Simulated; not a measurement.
**InBiSe2S (model structure): second-harmonic generation and kin**

Aim: the second-order susceptibility of InBiSe2S (model structure), which has no centre of inversion. The structure is a model built here, which may or may not match a known phase.

Calculated with an electronic-structure code; DFT, PBE, plane-wave PAW, default files, scalar-relativistic, independent-particle optical response without local fields.

### 1. The starting structure

The cell holds 5 atoms: 1 Bi, 1 In, 2 Se and 1 S. Its edges and angles: a = 4.035 Å, b = 4.035 Å, c = 36.934 Å, α = 90.0°, β = 90.0°, γ = 60.0°. The Se of the upper face replaced by S in a single layer of InBiSe3. Vacuum lies along c. The height across the vacuum is the one that the program set for its solve, not the one typed.

Structure file:

```cif
data_structure
_symmetry_space_group_name_H-M 'P 1'
_symmetry_Int_Tables_number 1
_cell_length_a 4.0350
_cell_length_b 4.0350
_cell_length_c 36.9339
_cell_angle_alpha 90.000
_cell_angle_beta 90.000
_cell_angle_gamma 60.000
_cell_volume 520.76
loop_
_atom_site_label
_atom_site_type_symbol
_atom_site_fract_x
_atom_site_fract_y
_atom_site_fract_z
_atom_site_occupancy
Bi1 Bi 0.33333 0.33333 0.26064 1
In2 In 0.66667 0.66667 0.36173 1
Se3 Se 0.00000 0.00000 0.31355 1
Se4 Se 0.66667 0.66667 0.21849 1
S5 S 0.33333 0.33333 0.39629 1
```

### 2. Relaxation

The structure was built or cut out here, so it is relaxed before any spectrum is computed.

This step: DFT, PBE, plane-wave PAW, default files, scalar-relativistic, relaxation.

The input, input.yaml:

```yaml
crystal:
  lattice:
    - [4.03499268, 0.0, 0.0]
    - [2.01749635, 3.49440617, 0.0]
    - [0.0, 0.0, 22.70622217]
  atoms:
    - { symbol: Bi, position: [0.33333333, 0.33333333, 0.42395942] }
    - { symbol: In, position: [0.66666667, 0.66666667, 0.58838353] }
    - { symbol: Se, position: [0.0, 0.0, 0.51001879] }
    - { symbol: Se, position: [0.66666667, 0.66666667, 0.3553934] }
    - { symbol: S, position: [0.33333333, 0.33333333, 0.6446066] }
  periodic: [true, true, false]
kpoints:
  mp_grid: { grid: [8, 8, 1] }
scf:
  occupations: { method: fermi_dirac, width: 0.05 }
hamiltonian:
  xc: pbe
  pseudopotentials: { kind: paw }
output:
  forces: true
  stress: true
relax:
  f_tol: 0.02
  max_steps: 50
  cell: {}
```

Run with:

```bash
> dft run input.yaml --threads 4 --pin off --max-ram 8192MiB --backend cpu --events-out ev --progress --plain --runs-dir out
```

Numbers of over 12 decimals in the logs are rounded to 6 here.

The log of the run:

```text
[...]
cell:  # Å, volume = 521.2303 Å³
    - [4.036798, -5.776086037425131e-9, 0]
    - [2.018399, 3.495970, 0]
    - [0, 0, 36.933878]
  atoms:
    - { symbol: Bi, position: [0.333333, 0.333333, 0.260065] }
    - { symbol: In, position: [0.666667, 0.666667, 0.364475] }
    - { symbol: Se, position: [1.2245307836589129e-18, 0, 0.314754] }
    - { symbol: Se, position: [0.666667, 0.666667, 0.215882] }
    - { symbol: S, position: [0.333333, 0.333333, 0.395522] }
[key lines of the parts left out:]
SCF converged after 8 iterations
Free energy (F): -29836.780949 eV
Fermi energy:    -5.424234 eV
P = ½ c Tr σ = -0.0117 N/m
```

Wall time 28 s (4 threads of Arm Neoverse V2, shared host); peak memory 0.9 GiB; 1.8 min of CPU time.

With the open boundary the program solves in a cell lengthened to 36.9 Å along the normal; volumes below are of that cell.

Relaxation path:

```csv
step,energy less that of the first step (eV),largest force component (eV/Å),volume (Å³)
1,0.0000,0.9018,520.76
2,0.0257,0.7857,525.22
3,-0.0832,0.0434,523.53
4,-0.0839,0.0114,521.56
5,-0.0840,0.0048,521.23
6*,-0.0840,0.0048,521.23
```

Relaxation steps marked * repeat the geometry before them on a plane-wave basis chosen anew for their cell, so energy and pressure can jump there. Relaxation step 2 was tried and not accepted.

Forces are held to the 6 operations that the run works with; a distortion that breaks them can't arise in this run.

```
cell as run  before  after  change
      a (Å)   4.035  4.037  +0.0 %
      b (Å)   4.035  4.037  +0.0 %
```

The atoms that moved most (Å, along periodic axes as changes of fractional coordinates times the final cell, across vacuum about the mean position):

| atom | dx | dy | dz | length |
| --- | --- | --- | --- | --- |
| In2 | 0.000 | 0.000 | 0.102 | 0.102 |
| Se4 | 0.000 | 0.000 | -0.096 | 0.096 |
| Se3 | 0.000 | 0.000 | 0.045 | 0.045 |
| S5 | 0.000 | 0.000 | -0.028 | 0.028 |
| Bi1 | 0.000 | 0.000 | -0.021 | 0.021 |

The relaxed structure:

```cif
data_structure
_symmetry_space_group_name_H-M 'P 1'
_symmetry_Int_Tables_number 1
_cell_length_a 4.0368
_cell_length_b 4.0368
_cell_length_c 36.9339
_cell_angle_alpha 90.000
_cell_angle_beta 90.000
_cell_angle_gamma 60.000
_cell_volume 521.23
loop_
_atom_site_label
_atom_site_type_symbol
_atom_site_fract_x
_atom_site_fract_y
_atom_site_fract_z
_atom_site_occupancy
Bi1 Bi 0.33333 0.33333 0.26006 1
In2 In 0.66667 0.66667 0.36448 1
Se3 Se 0.00000 0.00000 0.31475 1
Se4 Se 0.66667 0.66667 0.21588 1
S5 S 0.33333 0.33333 0.39552 1
```

The relaxation ends with a largest force component of 0.0048 eV/Å.

### 3. Ground state and bands

First the ground state: is it a metal or has it a gap?

This step: DFT, PBE, plane-wave PAW, default files, scalar-relativistic, ground state.

The input, input.yaml:

```yaml
crystal:
  lattice:
    - [4.0367982078, -5.8e-09, 0.0]
    - [2.0183991089, 3.495969795, 0.0]
    - [0.0, 0.0, 36.9338783474]
  atoms:
    - { symbol: Bi, position: [0.3333333333, 0.3333333333, 0.2600648435] }
    - { symbol: In, position: [0.6666666667, 0.6666666667, 0.3644752193] }
    - { symbol: Se, position: [0.0, 0.0, 0.3147544965] }
    - { symbol: Se, position: [0.6666666667, 0.6666666667, 0.2158815799] }
    - { symbol: S, position: [0.3333333333, 0.3333333333, 0.3955222609] }
  periodic: [true, true, false]
kpoints:
  mp_grid: { grid: [8, 8, 1] }
  band_path:
    path:
      - [0.0, 0.0, 0.0]
      - [0.0, -0.5, 0.0]
      - [0.33333333, -0.33333333, 0.0]
      - [0.0, 0.0, 0.0]
    npoints: 20
scf:
  occupations: { method: fermi_dirac, width: 0.05 }
  n_extra_bands: 9
hamiltonian:
  xc: pbe
  pseudopotentials: { kind: paw }
output:
  forces: true
  stress: true
  populations: true
  write_bands: true
  write_density: true
  write_potential: true
  elf: true
  volumetric_format: npy
```

The log of the run:

```text
[...]
Crystal: 5 atoms, lattice volume = 521.230 Å³
Basis set: ecut = 420 eV, 10215 PW (Γ), exchange–correlation on 54×54×500 points (8 copies of the dense FFT grid, shifted against one another)
Bands: 42, of which v1, the nominal top of the filled ones, is band 33 counted from 1 (32 counted from 0)
[...]
k-points: 10 of 64 (time reversal used)
[...]
SCF 1 converged in 8 iterations: F = -29836.780949 eV  dr2 = 9.35e-8
[...]
SCF converged after 8 iterations
Free energy (F): -29836.780949 eV
[...]
Fermi energy:    -5.424237 eV
[...]
```

Elapsed: 19 s, on 4 threads; peak memory 1.4 GiB.

This step gave:

| Property | Result |
| --- | --- |
| free energy | -29836.7809 eV |
| Fermi energy | -5.424 eV |
| gap by band count | 1.149 eV |
| electrons | 66 |
| symmetry operations | 6 |
| gap on the path | 1.108 eV |
| least direct gap on the path | 1.493 eV |

There is a gap, 1.11 eV on the path.

### 4. Spectrum

The spectrum is a sum over vertical transitions between filled and empty bands at the fixed density, so many empty bands are needed.

This step: DFT, PBE, plane-wave PAW, default files, scalar-relativistic, independent-particle optical response without local fields.

input.yaml, the sections that differ from step 3:

```yaml
kpoints:
  mp_grid: { grid: [8, 8, 1] }
scf:
  occupations: { method: fixed }
output:
  optics:
    e_range: [0, 12]
    de: 0.05
    sigma: 0.05
    nscf_kmesh: { grid: [12, 12, 1] }
    bands: { spectra_wanted_up_to: 12 }
# crystal, hamiltonian: as in step 3
```

The log of the run:

```text
[...]
Crystal: 5 atoms, lattice volume = 521.230 Å³
Basis set: ecut = 420 eV, 10215 PW (Γ)
Bands: 40, of which v1, the nominal top of the filled ones, is band 33 counted from 1 (32 counted from 0)
Symmetry: 6 space group operations
[...]
k-points: 10 of 64 (time reversal used)
[...]
SCF iter   1: F=—  HF=-29836.782190 eV  |F-HF|=—  |Δ(HF+E_count)|=         —  Δρ=9.21e-4  dr2=2.05e-2  ethr=1.77e-3  ⟨swp⟩=7.4  Hψ=1629  notcnv=0  defer=50
[...]
SCF iter  14: F=-29836.780947 eV  HF=-29836.780947 eV  |F-HF|=7.28e-11  |Δ(HF+E_count)|=  5.09e-11  Δρ=1.98e-8  dr2=3.22e-12  ethr=1.00e-12  ⟨swp⟩=23.8  Hψ=2672  notcnv=0
SCF 1 converged in 14 iterations: F = -29836.780947 eV  dr2 = 3.22e-12
[...]
NSCF: frozen V_eff on 19 k-points
[...]
output.optics: what the bands over the 94 summed would add to eps1, eps2 and the energy-loss function is held between a lower and an upper bound (8 Lanczos steps). eps1, eps2 and their loss function (loss_summed_bands) are given on every row as the summed bands alone make them. Along an axis, on a row where the two bounds hold the loss function to about 1 % of the greater of itself and 0.5 % of |1/eps|, its cell (loss_completed) is given, with the completed eps1 and eps2 that it is formed of (a cell that is left empty reads nan in the table and null in the record). The two bounds hold it so along every axis on all 241 rows up to 12.000 eV. [rest of the remark cut]
SCF converged after 14 iterations
Free energy (F): -29836.780947 eV
[...]
Internal energy: -29836.780947 eV  (E = F + TS)
E sigma→0 (E₀):  -29836.780947 eV
Fermi energy:    -6.057076 eV
[...]
--- Band table (eV; the first three rows and the last of 10) ---
  k-point 0: bands = [... 29 lower, -7.0362, -6.5544, -6.5544, -6.4013, -4.9082, -3.7996, -3.3609, -3.3609, ... 3 higher]
  k-point 1: bands = [... 29 lower, -7.1874, -6.8235, -6.5088, -6.0571, -4.4202, -3.6824, -3.1460, -2.9823, ... 3 higher]
  k-point 2: bands = [... 29 lower, -7.5583, -6.8518, -6.5629, -6.5610, -4.3315, -3.3985, -2.8271, -2.4510, ... 3 higher]
  k-point 9: bands = [... 29 lower, -8.0019, -7.8300, -7.0408, -6.3304, -4.2974, -3.2279, -2.4336, -1.8709, ... 3 higher]
  ° read free of the cell's end (the report's vacuum.weakly_bound_levels)
```

The job ended after 1.8 min (4 threads; peak memory 1.7 GiB; 6.7 min of CPU time).

Numbers from this step:

- static polarisability along x: 10.35 Å
- onset (0.5 % absorbance, or the direct gap if higher): 1.560 eV
- strongest absorbance peak: 3.297 eV
- peak absorbance: 30.89 %
- least direct gap on the mesh: 1.493 eV
- bands summed: 94
- spectra valid up to: 18.30 eV
- program's estimate of the k-sum error in Im epsilon: 0.08 %
- electrons in the f-sum: 29.67

The absorbance of the free sheet, E ∥ x or y has structure finer than the step of the table below, so its rows give means over 0.5 eV, whole bins alone (the curve runs from 0 to 12 eV). Peaks (eV: height): 2.10: 22.8, 3.05: 28.1, 3.30: 30.9, 4.50: 21.5, 5.55: 13.4, 7.70: 18.7.

Absorbance of the free sheet, E ∥ x or y against photon energy; means over each step:

```
photon energy (eV)  absorbance of the free sheet, E ∥ x or y (%)
               1.0                                             0
               1.5                                          2.02
               2.0                                          14.9
               2.5                                          13.4
               3.0                                          22.0
               3.5                                          27.3
               4.0                                          19.6
               4.5                                          17.1
               5.0                                          10.7
               5.5                                          10.4
               6.0                                          11.1
               6.5                                          10.9
               7.0                                          11.3
               7.5                                          16.2
               8.0                                          16.1
               8.5                                          12.2
               9.0                                          10.5
               9.5                                          9.55
              10.0                                          7.91
              10.5                                          7.10
              11.0                                          7.17
              11.5                                          6.73
```

### 5. Second-order susceptibility

The static χ(2) follows from first-order wave functions by the 2n+1 theorem, local fields included.

This step: DFT, PBE, plane-wave PAW, default files, scalar-relativistic, static second-order response by perturbation theory.

input.yaml: that of step 4 with these lines changed.

```diff
@@ -19,8 +19,3 @@
   pseudopotentials: { kind: paw }
-output:
-  optics:
-    e_range: [0, 12]
-    de: 0.05
-    sigma: 0.05
-    nscf_kmesh: { grid: [12, 12, 1] }
-    bands: { spectra_wanted_up_to: 12 }
+dielectric:
+  raman: true
```

The log of the run:

```text
[...]
Crystal: 5 atoms, lattice volume = 521.230 Å³
Basis set: ecut = 420 eV, 10215 PW (Γ), exchange–correlation on 54×54×500 points (8 copies of the dense FFT grid, shifted against one another)
Bands: 40, of which v1, the nominal top of the filled ones, is band 33 counted from 1 (32 counted from 0)
[...]
k-points: 21 of 64 (irreducible under 2 space group operations, time reversal used)
[...]
SCF 1 converged in 11 iterations: F = -29836.780949 eV  dr2 = 9.05e-11
[...]
DFPT response loops at Γ: preconditioner auto → none (the input reference at scf.mixing.eps_inf says where Resta's filter doesn't serve); β = 0.50; Broyden in place of MSR1
[...]
Bands: 34, of which v1, the nominal top of the filled ones, is band 33 counted from 1 (32 counted from 0)
k-points: 55
[...]
SCF 1 converged in 8 iterations: F = -29836.723879 eV  dr2 = 5.29e-11
[...]
SCF converged after 11 iterations
Free energy (F): -29836.780949 eV
[...]
Fermi energy:    -6.057166 eV
[...]
ε∞ (high-frequency dielectric tensor):
[...]
α∞ (the layer's polarisability for a field applied outside it; Å, Gaussian; ε∞ is over the cell's 36.934 Å):
[...]
solved inside a basis spanned on kpoints, on 10×10×2 k-points transformed towards the longest dipole: ε∞ is read to err by 2.1e-2, Z* by 2.9e-2 e (field_mesh: kpoints solves on kpoints); Z* is corrected for what the basis lacks
[...]
```

It took 18 min on 4 threads; peak memory 3.7 GiB; 68 min of CPU time.

Read-outs, printed or worked out from the files:

* largest chi(2) component at low energy: 154.6 nm pm/V

Static second-order susceptibility; symmetry ties some of these components together, cell value times cell height. Chi2, by row:

```csv
component,χ(2) (nm·pm/V)
xxy,154.6
xxz,-9.06
yyy,-154.6
yyz,-9.06
```

### 6. Summary of results

- gap on the path: 1.11 eV
- least direct gap on the path: 1.49 eV
- static polarisability along x: 10.3 Å
- onset (0.5 % absorbance, or the direct gap if higher): 1.56 eV
- strongest absorbance peak: 3.30 eV
- peak absorbance: 30.9 %
- largest chi(2) component at low energy (second-order susceptibility): 155 nm pm/V

In words: The largest component at low energy is 155 nm pm/V. In the base spectrum excitons and phonon-assisted transitions are missing, and so are local fields; PBE gaps are as a rule too small, which pulls the onset down and the polarisability up, while the missing spin-orbit coupling works the other way with such heavy atoms. In the base run ε includes the program's bounded estimate of what the bands above those summed add. Spin-orbit coupling is left out although heavy atoms are present. In the base run the cell is 36.9 Å high, and the in-plane polarisability is (ε − 1) times that height over 4π; a run in another cell uses its own height.

[Logs are printed without paths, hosts, clocks, repeated set-up lines and the standing remarks that a program may print on its own settings, such as how far it seeks lower states.]

[Hosts, paths, dates, database ids (printed as entryN), source tags and the programs' standing remarks are cut or masked in the printed files.]
